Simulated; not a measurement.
# Magnetic state of Tl2NiF4 from several starts

Aim: find out whether Tl2NiF4 carries moments, and which collinear order costs least.

Main program and level: unnamed code; PBEsol with U = 6 eV on Ni d; plane-wave spin-polarised DFT, collinear, default PAW files, self-consistent single point.

Report form: the programs' logs are mostly left out.

### Step 1. Starting point

The structure is tetragonal, space group I4/mmm (No. 139). The conventional cell has a = 4.052 Å, b = 4.052 Å, c = 13.887 Å, α = 90.00°, β = 90.00°, γ = 90.00°. Tl has 9 F at 2.87 to 2.90 Å nearest. Nearest to Ni lie 6 F at 1.98 to 2.03 Å. F has 1 Ni at 1.98 Å nearest. F has 2 Ni at 2.03 Å nearest. Farther neighbours and most contacts between anions are not listed.

Structure file:

```cif
data_structure
_symmetry_space_group_name_H-M 'P 1'
_symmetry_Int_Tables_number 1
_cell_length_a 7.5112
_cell_length_b 7.5112
_cell_length_c 7.5112
_cell_angle_alpha 148.706
_cell_angle_beta 148.706
_cell_angle_gamma 44.845
_cell_volume 113.99
loop_
_atom_site_label
_atom_site_type_symbol
_atom_site_fract_x
_atom_site_fract_y
_atom_site_fract_z
_atom_site_occupancy
Tl1 Tl 0.35042 0.35042 0.00000 1
Tl2 Tl 0.64958 0.64958 0.00000 1
Ni3 Ni 0.00000 0.00000 0.00000 1
F4 F 0.14268 0.14268 0.00000 1
F5 F 0.85732 0.85732 0.00000 1
F6 F 0.50000 0.00000 0.50000 1
F7 F 0.00000 0.50000 0.50000 1
```

### Step 2. Start 1: ferro +

The first start has every moment pointing the same way.

input.yaml reads:

```yaml
crystal:
  lattice:
    - [-2.02587001, 2.02587001, 6.94334045]
    - [2.02587001, -2.02587001, 6.94334045]
    - [2.02587001, 2.02587001, -6.94334045]
  atoms:
    - { symbol: Tl, position: [0.35042292, 0.35042292, 0.0] }
    - { symbol: Tl, position: [0.64957708, 0.64957708, 0.0] }
    - { symbol: Ni, position: [0.0, 0.0, 0.0], spin: 2.0 }
    - { symbol: F, position: [0.14268283, 0.14268283, 0.0] }
    - { symbol: F, position: [0.85731717, 0.85731717, 0.0] }
    - { symbol: F, position: [0.5, 0.0, 0.5] }
    - { symbol: F, position: [0.0, 0.5, 0.5] }
magnetization:
  spin_polarized: true
kpoints:
  mp_grid: { grid: [8, 8, 8] }
hamiltonian:
  xc: pbesol
  hubbard:
    sites: [{ species: Ni, l: d, u_eff: 6.0 }]
    projectors: ortho-atomic
scf:
  occupations: { method: fermi_dirac, width: 0.1 }
checkpoint:
  write: ground.run
  compress: false
  write_wavefunctions: false
  write_every: 100000
```

The run is started by

```
> dft run input.yaml --threads 4 --pin off --max-ram 8192MiB --backend cpu --events-out ev --progress --plain --runs-dir out
```

Elapsed: 20 s, on 4 threads of Intel Xeon Platinum 8488C (Sapphire Rapids), shared host; peak memory 1.6 GiB.

Site moment by atom:

| atom | site moment (μB) |
| --- | --- |
| Tl1 | 0.00 |
| Tl2 | 0.00 |
| Ni3 | 1.74 |
| F4 | 0.03 |
| F5 | 0.03 |
| F6 | 0.05 |
| F7 | 0.05 |

The run ends ferromagnetic, with moments up to 1.74 μB.

### Step 3. Order 2, typed as antiferro q=(0,0,1/2) +−

Wavevectors q are in fractions of the reciprocal vectors of the first cell as typed.

Now an order with opposed moments, at the same cutoff and smearing.

To compare like with like, the orbital state of the lowest run so far is carried over.

The cell is doubled to 14 atoms to hold this order.

input.yaml reads:

```yaml
crystal:
  lattice:
    - [-2.02587001, 2.02587001, 6.94334045]
    - [2.02587001, -2.02587001, 6.94334045]
    - [4.05174002, 4.05174002, -13.8866809]
  atoms:
    - { symbol: Tl, position: [0.35042292, 0.35042292, 0.0] }
    - { symbol: Tl, position: [0.35042292, 0.35042292, 0.5] }
    - { symbol: Tl, position: [0.64957708, 0.64957708, 0.0] }
    - { symbol: Tl, position: [0.64957708, 0.64957708, 0.5] }
    - { symbol: Ni, position: [0.0, 0.0, 0.0], spin: 2.0 }
    - { symbol: Ni, position: [0.0, 0.0, 0.5], spin: -2.0 }
    - { symbol: F, position: [0.14268283, 0.14268283, 0.0] }
    - { symbol: F, position: [0.14268283, 0.14268283, 0.5] }
    - { symbol: F, position: [0.85731717, 0.85731717, 0.0] }
    - { symbol: F, position: [0.85731717, 0.85731717, 0.5] }
    - { symbol: F, position: [0.5, 0.0, 0.25] }
    - { symbol: F, position: [0.5, 0.0, 0.75] }
    - { symbol: F, position: [0.0, 0.5, 0.25] }
    - { symbol: F, position: [0.0, 0.5, 0.75] }
magnetization:
  spin_polarized: true
kpoints:
  mp_grid: { grid: [8, 8, 4] }
hamiltonian:
  xc: pbesol
  hubbard:
    occupation_matrices:
      a2_more:
        matrix:
          - [0.9969, 0.0, 0.0, 0.0, 0.0]
          - [0.0, 0.998, 0.0, 0.0, 0.0]
          - [0.0, 0.0, 0.998, 0.0, 0.0]
          - [0.0, 0.0, 0.0, 0.9977, 0.0]
          - [0.0, 0.0, 0.0, 0.0, 0.998]
      a2_less:
        matrix:
          - [0.1293, 0.0, 0.0, 0.0, 0.0]
          - [0.0, 0.998, 0.0, 0.0, 0.0]
          - [0.0, 0.0, 0.998, 0.0, 0.0]
          - [0.0, 0.0, 0.0, 0.0952, 0.0]
          - [0.0, 0.0, 0.0, 0.0, 0.998]
    sites:
      - { site: 4, l: d, u_eff: 6.0, starting_ns: [{ spin: up, occupation_matrix: a2_more }, { spin: down, occupation_matrix: a2_less }] }
      - { site: 5, l: d, u_eff: 6.0, starting_ns: [{ spin: up, occupation_matrix: a2_less }, { spin: down, occupation_matrix: a2_more }] }
    projectors: ortho-atomic
scf:
  occupations: { method: fermi_dirac, width: 0.1 }
  lower_state_search: "off"
checkpoint:
  write: ground.run
  compress: false
  write_wavefunctions: false
  write_every: 100000
```

The job ended after 18 s (4 threads; peak memory 2.1 GiB; 69 s of CPU time).

Site moment by atom:

| atom | site moment (μB) |
| --- | --- |
| Tl1 | 0.00 |
| Tl2 | 0.00 |
| Tl3 | 0.00 |
| Tl4 | 0.00 |
| Ni5 | 1.72 |
| Ni6 | -1.72 |
| F7 | 0.03 |
| F8 | -0.03 |
| F9 | 0.03 |
| F10 | -0.03 |
| F11 | 0.00 |
| F12 | 0.00 |
| F13 | 0.00 |
| F14 | 0.00 |

The run ends antiferromagnetic, with moments up to 1.72 μB, 6.47 meV an atom below the first run in free energy.

### Step 4. Order 3, typed as antiferro q=(0,1/2,0) +−

The density is converged from the given moments; the state reached depends on that start.

To compare like with like, the orbital state of the lowest run so far is carried over.

This order needs a doubled cell of 14 atoms.

This run holds the same structure in another cell (b 7.511 → 15.022 Å, c 15.022 → 7.511 Å).

input.yaml reads:

```yaml
crystal:
  lattice:
    - [-2.02587001, 2.02587001, 6.94334045]
    - [4.05174002, -4.05174002, 13.8866809]
    - [2.02587001, 2.02587001, -6.94334045]
  atoms:
    - { symbol: Tl, position: [0.35042292, 0.17521146, 0.0] }
    - { symbol: Tl, position: [0.35042292, 0.67521146, 0.0] }
    - { symbol: Tl, position: [0.64957708, 0.32478854, 0.0] }
    - { symbol: Tl, position: [0.64957708, 0.82478854, 0.0] }
    - { symbol: Ni, position: [0.0, 0.0, 0.0], spin: 2.0 }
    - { symbol: Ni, position: [0.0, 0.5, 0.0], spin: -2.0 }
    - { symbol: F, position: [0.14268283, 0.071341415, 0.0] }
    - { symbol: F, position: [0.14268283, 0.571341415, 0.0] }
    - { symbol: F, position: [0.85731717, 0.428658585, 0.0] }
    - { symbol: F, position: [0.85731717, 0.928658585, 0.0] }
    - { symbol: F, position: [0.5, 0.0, 0.5] }
    - { symbol: F, position: [0.5, 0.5, 0.5] }
    - { symbol: F, position: [0.0, 0.25, 0.5] }
    - { symbol: F, position: [0.0, 0.75, 0.5] }
magnetization:
  spin_polarized: true
kpoints:
  mp_grid: { grid: [8, 4, 8] }
hamiltonian:
  xc: pbesol
  hubbard:
    occupation_matrices:
      a2_more:
        matrix:
          - [0.996, 0.0, 0.0, 0.0, 0.0]
          - [0.0, 0.998, 0.0, 0.0, 0.0]
          - [0.0, 0.0, 0.998, 0.0, 0.0]
          - [0.0, 0.0, 0.0, 0.996, 0.0]
          - [0.0, 0.0, 0.0, 0.0, 0.998]
      a2_less:
        matrix:
          - [0.1336, 0.0, 0.0, 0.0, 0.0]
          - [0.0, 0.9979, 0.0, 0.0, 0.0]
          - [0.0, 0.0, 0.9979, 0.0, 0.0]
          - [0.0, 0.0, 0.0, 0.1085, 0.0]
          - [0.0, 0.0, 0.0, 0.0, 0.998]
    sites:
      - { site: 4, l: d, u_eff: 6.0, starting_ns: [{ spin: up, occupation_matrix: a2_more }, { spin: down, occupation_matrix: a2_less }] }
      - { site: 5, l: d, u_eff: 6.0, starting_ns: [{ spin: up, occupation_matrix: a2_less }, { spin: down, occupation_matrix: a2_more }] }
    projectors: ortho-atomic
scf:
  occupations: { method: fermi_dirac, width: 0.1 }
  lower_state_search: "off"
checkpoint:
  write: ground.run
  compress: false
  write_wavefunctions: false
  write_every: 100000
```

Run time: 24 s. Hardware: 4 threads; peak memory 2.6 GiB.

Site moment by atom:

| atom | site moment (μB) |
| --- | --- |
| Tl1 | 0.00 |
| Tl2 | 0.00 |
| Tl3 | 0.00 |
| Tl4 | 0.00 |
| Ni5 | 1.73 |
| Ni6 | -1.73 |
| F7 | 0.03 |
| F8 | -0.03 |
| F9 | -0.03 |
| F10 | 0.03 |
| F11 | 0.05 |
| F12 | -0.05 |
| F13 | 0.00 |
| F14 | 0.00 |

The run ends antiferromagnetic, with moments up to 1.73 μB, 3.34 meV an atom below the first run in free energy.

### Step 5. Start 4: ferro +

A self-consistent run from these starting moments shows which magnetic state they lead to.

The same order again, its shells started from the orbital state of the lowest run.

input.yaml reads:

```yaml
crystal:
  lattice:
    - [-2.02587001, 2.02587001, 6.94334045]
    - [2.02587001, -2.02587001, 6.94334045]
    - [2.02587001, 2.02587001, -6.94334045]
  atoms:
    - { symbol: Tl, position: [0.35042292, 0.35042292, 0.0] }
    - { symbol: Tl, position: [0.64957708, 0.64957708, 0.0] }
    - { symbol: Ni, position: [0.0, 0.0, 0.0], spin: 2.0 }
    - { symbol: F, position: [0.14268283, 0.14268283, 0.0] }
    - { symbol: F, position: [0.85731717, 0.85731717, 0.0] }
    - { symbol: F, position: [0.5, 0.0, 0.5] }
    - { symbol: F, position: [0.0, 0.5, 0.5] }
magnetization:
  spin_polarized: true
kpoints:
  mp_grid: { grid: [8, 8, 8] }
hamiltonian:
  xc: pbesol
  hubbard:
    occupation_matrices:
      a2_more:
        matrix:
          - [0.996, 0.0, 0.0, 0.0, 0.0]
          - [0.0, 0.998, 0.0, 0.0, 0.0]
          - [0.0, 0.0, 0.998, 0.0, 0.0]
          - [0.0, 0.0, 0.0, 0.996, 0.0]
          - [0.0, 0.0, 0.0, 0.0, 0.998]
      a2_less:
        matrix:
          - [0.1336, 0.0, 0.0, 0.0, 0.0]
          - [0.0, 0.9979, 0.0, 0.0, 0.0]
          - [0.0, 0.0, 0.9979, 0.0, 0.0]
          - [0.0, 0.0, 0.0, 0.1085, 0.0]
          - [0.0, 0.0, 0.0, 0.0, 0.998]
    sites:
      - { site: 2, l: d, u_eff: 6.0, starting_ns: [{ spin: up, occupation_matrix: a2_more }, { spin: down, occupation_matrix: a2_less }] }
    projectors: ortho-atomic
scf:
  occupations: { method: fermi_dirac, width: 0.1 }
  lower_state_search: "off"
checkpoint:
  write: ground.run
  compress: false
  write_wavefunctions: false
  write_every: 100000
```

It took 7.3 s on 4 threads; peak memory 0.92 GiB; 28 s of CPU time.

The run ends ferromagnetic, with moments up to 1.74 μB.

It ends on the same state as the earlier run of this order.

### Step 6. Energies of the orders

Lowest of the starts tried; no proof of the ground state. Ranking, by row:

| typed order | final state | order kept | energy over the lowest (meV an atom) | energy (meV a magnetic atom) | largest moment (μB) | net moment (μB a cell) | atoms |
| --- | --- | --- | --- | --- | --- | --- | --- |
| antiferro q=(0,0,1/2) +- | antiferromagnetic | yes | 0 | 0 | 1.719 | 0 | 14 |
| antiferro q=(0,1/2,0) +- | antiferromagnetic | yes | 3.133 | 21.93 | 1.729 | 0 | 14 |
| ferro + | ferromagnetic | yes | 6.471 | 45.3 | 1.741 | 2 | 7 |

### Step 7. Against a Heisenberg model

Couplings from a run on the lowest state (constrained moments), the nearest shells, then any above a tenth of the largest J:

| pair | distance (Å) | mean J (meV) | range within the shell (meV) |
| --- | --- | --- | --- |
| Ni–Ni | 4.05 | -5.54 | 0 |
| Ni–Ni | 5.73 | -0.117 | 0 |
| Ni–Ni | 7.51 | -1.5e-5 | 0 |
| Ni–Ni | 8.10 | 0.0641 | 0 |
| Ni–Ni | 9.06 | 9.1e-4 | 0 |
| Ni–Ni | 9.45 | -3.2e-4 | 0 |

With E = −Σ J e·e over ordered pairs, summed pair by pair out to 11.05 Å, the orders cost (meV a magnetic atom):

| typed order | self-consistent | from the couplings |
| --- | --- | --- |
| antiferro q=(0,0,1/2) +- | 0.0 | 0.0 |
| antiferro q=(0,1/2,0) +- | 21.9 | 21.2 |
| ferro + | 45.3 | 44.3 |

### Step 8. Results

```
lowest state found                : antiferromagnetic (typed antiferro q=(0,0,1/2) +−)
largest site moment in that state : 1.72 μB
net moment a cell in that state   : 0 μB
next state                        : antiferromagnetic, 21.9 meV a magnetic atom higher
```

**Reading.** Of the runs that finished, the antiferromagnetic state from the start «antiferro q=(0,0,1/2) +−» lies lowest, with moments up to 1.72 μB, 22 meV a magnetic atom below the next, another antiferromagnetic state. The moments on Ni change by no more than 2 % between the orders, so they keep their size. The couplings rank the orders as the self-consistent runs do; the largest miss is 0.984 meV, on an order at 45.3 meV.

**Limits.** Only 3 distinct collinear end states were compared; further patterns, canted and longer-period orders are not in the ranking. The cell is a computed entry of a database, at its computed volume; whether it is the phase that this substance takes at low temperature was not checked, so the results belong to this structure alone. The program's own search for lower states was off in the run that this rests on.

[Logs and program files are shortened in this print: banners, set-up blocks, solver, clock and traceback lines can be left out without a mark of their own.]

[Logs are printed without paths, hosts, clocks, repeated set-up lines and the standing remarks that a program may print on its own settings, such as how far it seeks lower states.]

[Hosts, paths, dates, database ids (printed as entryN), source tags and the programs' standing remarks are cut or masked in the printed files.]

[Where a cell is said to come from a database of computed structures, the database is the Materials Project.]
